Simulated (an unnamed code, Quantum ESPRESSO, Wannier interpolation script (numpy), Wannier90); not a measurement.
# NaVSe2: intrinsic Hall effects, part 2 of 3

How large a transverse current does the Berry curvature of NaVSe2 drive, and how does it follow the filling?

Quantum ESPRESSO and Wannier90; PBE, plane waves, spinors with spin–orbit coupling; Wannier interpolation.

So far. Step 2 (SCF on spinors): The run ends ferromagnetic, in the typed pattern.

**7. Check of the interpolation**

Level of this step: PBE plane-wave DFT on spinors with spin-orbit coupling, PseudoDojo norm-conserving fully relativistic potentials; Wannier interpolation (Wannier90).

Before any sum the model is held against the path.

The input, w.win:

```
(the same file with)
geninterp = true
```

On the command line:

```console
OMP_NUM_THREADS=1 postw90.x w > geninterp.out
```

The log of the run:

```text
[excerpt: banners, tables of k-points and intermediate centres left out]
                                    SYSTEM
                                    ------
                              Lattice Vectors (Ang)
                    a_1     1.881527   1.086300   6.770545
                    a_2    -1.881527   1.086300   6.770545
                    a_3     0.000000  -2.172601   6.770545
                   Unit Cell Volume:      83.03005  (Ang^3)
                        Reciprocal-Space Vectors (Ang^-1)
                    b_1     1.669703   0.964004   0.309339
                    b_2    -1.669703   0.964004   0.309339
                    b_3    -0.000000  -1.928008   0.309339
 *----------------------------------------------------------------------------*
 |   Site       Fractional Coordinate          Cartesian Coordinate (Ang)     |
 +----------------------------------------------------------------------------+
 | na   1   0.50000   0.50000   0.50000   |    0.00000  -0.00000  10.15582    |
 | v    1   0.00000   0.00000   0.00000   |    0.00000   0.00000   0.00000    |
 | se   1   0.26389   0.26389   0.26389   |    0.00000  -0.00000   5.35997    |
 | se   2   0.73611   0.73611   0.73611   |   -0.00000  -0.00000  14.95166    |
 *----------------------------------------------------------------------------*
 *-------------------------------- POSTW90 -----------------------------------*
 |  Number of Wannier Functions               :                28             |
 |  Number of electrons per state             :                 1             |
 |  Scissor shift applied to conduction bands :             0.000             |
 |  Number of valence bands                   :       not defined             |
 |  Fermi energy (eV)                         :             0.000             |
[... cut ...]
 *----------------------------------------------------------------------------*
 *----------------------------------------------------------------------------*
 *------------------------Generic Band Interpolation--------------------------*
 |  Compute Properties at given k-points      :                 T             |
 |  Calculate band gradients                  :                 F             |
 |  Write data into a single file             :                 T             |
 *----------------------------------------------------------------------------*
 *---------------------------------- K-MESH ----------------------------------*
 +----------------------------------------------------------------------------+
 |                    Distance to Nearest-Neighbour Shells                    |
 |                    ------------------------------------                    |
 |          Shell             Distance (Ang^-1)          Multiplicity         |
 |          -----             -----------------          ------------         |
 +----------------------------------------------------------------------------+
 | The b-vectors are chosen automatically                                     |
 | The following shells are used:                       1,  3                 |
 +----------------------------------------------------------------------------+
 |                        Shell   # Nearest-Neighbours                        |
 |                        -----   --------------------                        |
 |                          1               2                                 |
 |                          2               6                                 |
 +----------------------------------------------------------------------------+
 | Completeness relation is fully satisfied [Eq. (B1), PRB 56, 12847 (1997)]  |
 +----------------------------------------------------------------------------+
 |                  b_k Vectors (Ang^-1) and Weights (Ang^2)                  |
 |                  ----------------------------------------                  |
 |            No.         b_k(x)      b_k(y)      b_k(z)        w_b           |
 |            ---        --------------------------------     --------        |
 +----------------------------------------------------------------------------+
 |                           b_k Directions (Ang^-1)                          |
 |                           -----------------------                          |
 |            No.           x           y           z                         |
 |            ---        --------------------------------                     |
 +----------------------------------------------------------------------------+
 Reading restart information from file w.chk :
 written on   at 20:33:14 ... done
 *---------------------------------------------------------------------------*
 |                      Generic Band Interpolation routines                  |
 *---------------------------------------------------------------------------*
 |                                All done.                                  |
 *---------------------------------------------------------------------------*
 *===========================================================================*
 *===========================================================================*
 All done: postw90 exiting
```

Wannier model against the run's bands. Electronic bands along the path, in eV, zero at the Fermi level; # counts the bands kept:

```csv
point,#11,#12,#13,#14,#15,#16,#17,#18
Γ,-0.54,-0.47,-0.37,-0.32,-0.24,1.40,1.40,1.64
halfway,-0.66,-0.57,-0.37,-0.28,-0.15,1.40,1.40,1.84
T,-0.69,-0.63,-0.41,-0.33,-0.11,1.40,1.40,1.90
halfway,-1.47,-1.42,-0.53,-0.06,0.23,1.56,1.60,1.71
H2,-2.39,-2.33,-0.47,-0.03,0.02,1.66,1.70,1.82
halfway,-2.43,-2.34,-0.47,-0.03,0.04,1.66,1.71,1.80
H0,-2.41,-2.32,-0.47,-0.02,0.03,1.68,1.70,1.78
halfway,-2.52,-2.45,-0.44,-0.10,0.03,1.60,1.64,1.88
L,-1.95,-1.95,-0.73,-0.20,-0.04,1.09,1.87,2.10
halfway,-1.22,-1.21,-0.64,0.07,0.11,1.29,1.43,2.11
Γ,-0.54,-0.47,-0.37,-0.32,-0.24,1.40,1.40,1.64
```

The same for DFT:

```csv
point,#11,#12,#13,#14,#15,#16,#17,#18
Γ,-0.54,-0.47,-0.37,-0.32,-0.24,1.40,1.40,1.64
T,-0.69,-0.63,-0.41,-0.33,-0.11,1.40,1.40,1.90
H2,-2.40,-2.30,-0.47,-0.02,0.03,1.62,1.68,1.73
H0,-2.40,-2.30,-0.47,-0.02,0.03,1.62,1.68,1.73
L,-1.95,-1.95,-0.73,-0.20,-0.04,1.09,1.87,2.10
Γ,-0.54,-0.47,-0.37,-0.32,-0.24,1.40,1.40,1.64
```

Numbers from this step:

```yaml
miss_along_the_path_near_the_fermi_energy_r_m_s: 0.0177 eV
miss_along_the_path_near_the_fermi_energy_largest: 0.1233 eV
```

**8. Hall conductivity by postw90**

postw90 sums the same curvature point by point at zero temperature, here on a coarse mesh as a check of size and sign.

The input, w.win:

```
(the same file with)
berry = true
berry_task = ahc
berry_kmesh = 20 20 20
berry_curv_adpt_kmesh = 5
berry_curv_adpt_kmesh_thresh = 50
fermi_energy_min = 8.0892
fermi_energy_max = 10.0892
fermi_energy_step = 0.1
```

On the command line:

```console
OMP_NUM_THREADS=1 mpirun -n 4 postw90.x w > ahc.out
```

The log of the run:

```text
[excerpt: banners, tables of k-points and intermediate centres left out]
                                    SYSTEM
                                    ------
                              Lattice Vectors (Ang)
                    a_1     1.881527   1.086300   6.770545
                    a_2    -1.881527   1.086300   6.770545
                    a_3     0.000000  -2.172601   6.770545
                   Unit Cell Volume:      83.03005  (Ang^3)
                        Reciprocal-Space Vectors (Ang^-1)
                    b_1     1.669703   0.964004   0.309339
                    b_2    -1.669703   0.964004   0.309339
                    b_3    -0.000000  -1.928008   0.309339
 *----------------------------------------------------------------------------*
 |   Site       Fractional Coordinate          Cartesian Coordinate (Ang)     |
 +----------------------------------------------------------------------------+
 | na   1   0.50000   0.50000   0.50000   |    0.00000  -0.00000  10.15582    |
 | v    1   0.00000   0.00000   0.00000   |    0.00000   0.00000   0.00000    |
 | se   1   0.26389   0.26389   0.26389   |    0.00000  -0.00000   5.35997    |
 | se   2   0.73611   0.73611   0.73611   |   -0.00000  -0.00000  14.95166    |
 *----------------------------------------------------------------------------*
 *-------------------------------- POSTW90 -----------------------------------*
 |  Number of Wannier Functions               :                28             |
 |  Number of electrons per state             :                 1             |
 |  Scissor shift applied to conduction bands :             0.000             |
 |  Number of valence bands                   :       not defined             |
 |  Fermi energy     :      21 steps from    8.089 to   10.089 eV             |
[... cut ...]
 ==========     0.0006   -15.6705   -14.7574
 Fermi energy (ev):    9.0892
  Points triggering refinement:  142( 1.77%)
 AHC (S/cm)       x          y          z
 ==========     0.0006    -3.4634   136.6655
 Fermi energy (ev):    9.1892
  Points triggering refinement:   80( 1.00%)
 AHC (S/cm)       x          y          z
 ==========    -0.0059    47.2578   184.9477
 Fermi energy (ev):    9.2892
  Points triggering refinement:    0( 0.00%)
 AHC (S/cm)       x          y          z
 ==========     0.0001     5.4007     7.9512
 Fermi energy (ev):    9.3892
  Points triggering refinement:    0( 0.00%)
 AHC (S/cm)       x          y          z
 ==========     0.0001     2.6700    -6.7459
 Fermi energy (ev):    9.4892
  Points triggering refinement:    0( 0.00%)
 AHC (S/cm)       x          y          z
 ==========     0.0000     0.0002     0.0009
 Fermi energy (ev):    9.5892
  Points triggering refinement:    0( 0.00%)
 AHC (S/cm)       x          y          z
 ==========     0.0000     0.0002     0.0009
 Fermi energy (ev):    9.6892
  Points triggering refinement:    0( 0.00%)
 AHC (S/cm)       x          y          z
 ==========     0.0000     0.0002     0.0009
 Fermi energy (ev):    9.7892
  Points triggering refinement:    0( 0.00%)
 AHC (S/cm)       x          y          z
 ==========     0.0000     0.0002     0.0009
 Fermi energy (ev):    9.8892
  Points triggering refinement:    0( 0.00%)
 AHC (S/cm)       x          y          z
 ==========     0.0000     0.0002     0.0009
 Fermi energy (ev):    9.9892
  Points triggering refinement:    0( 0.00%)
 AHC (S/cm)       x          y          z
 ==========     0.0000     0.0059    -0.2073
 Fermi energy (ev):   10.0892
  Points triggering refinement:    0( 0.00%)
 AHC (S/cm)       x          y          z
 ==========     0.0000     0.0134    -0.8859
 *===========================================================================*
 *===========================================================================*
 All done: postw90 exiting
```

T = 0 K, mesh [20, 20, 20]. Table of anomalous Hall conductivity by shift of the Fermi energy, zero at the Fermi energy typed for the model:

```csv
shift of the Fermi energy (eV),zx (S/cm),xy (S/cm)
-1.000,13.8,410
-0.900,65.2,299
-0.800,18.4,404
-0.700,5.2,420
-0.600,7,222
-0.500,0.6,-112
-0.400,0.6,-468
-0.300,-1.7,-342
-0.200,-7.6,-96.5
-0.100,-15.7,-14.8
0.000,-3.5,137
0.100,47.3,185
0.200,5.4,8
0.300,2.7,-6.7
0.400,0,0
0.500,0,0
0.600,0,0
0.700,0,0
0.800,0,0
0.900,0,-0.2
1.000,0,-0.9
```

The scan is centred on the Fermi energy typed for the model. At zero temperature and on this coarse mesh it is a rough check: at zero shift it gives (0, -4, 137) S/cm, and the dense sum at 300 K, made further on, gives (0, 0, 310). The two lie far apart, so the check confirms nothing.

(Part 2 of 3 ends here.)

[Logs and program files are shortened in this print: banners, set-up blocks, solver, clock and traceback lines can be left out without a mark of their own.]

[Logs are printed without paths, hosts, clocks, repeated set-up lines and the standing remarks that a program may print on its own settings, such as how far it seeks lower states.]

[Hosts, paths, dates, database ids (printed as entryN), source tags and the programs' standing remarks are cut or masked in the printed files.]

[Where a cell is said to come from a database of computed structures, the database is the Materials Project.]

[Lattice constants of own cells that a recipe calls measured were typed without a cited source.]

[This study's Quantum ESPRESSO runs used version 7.5.]
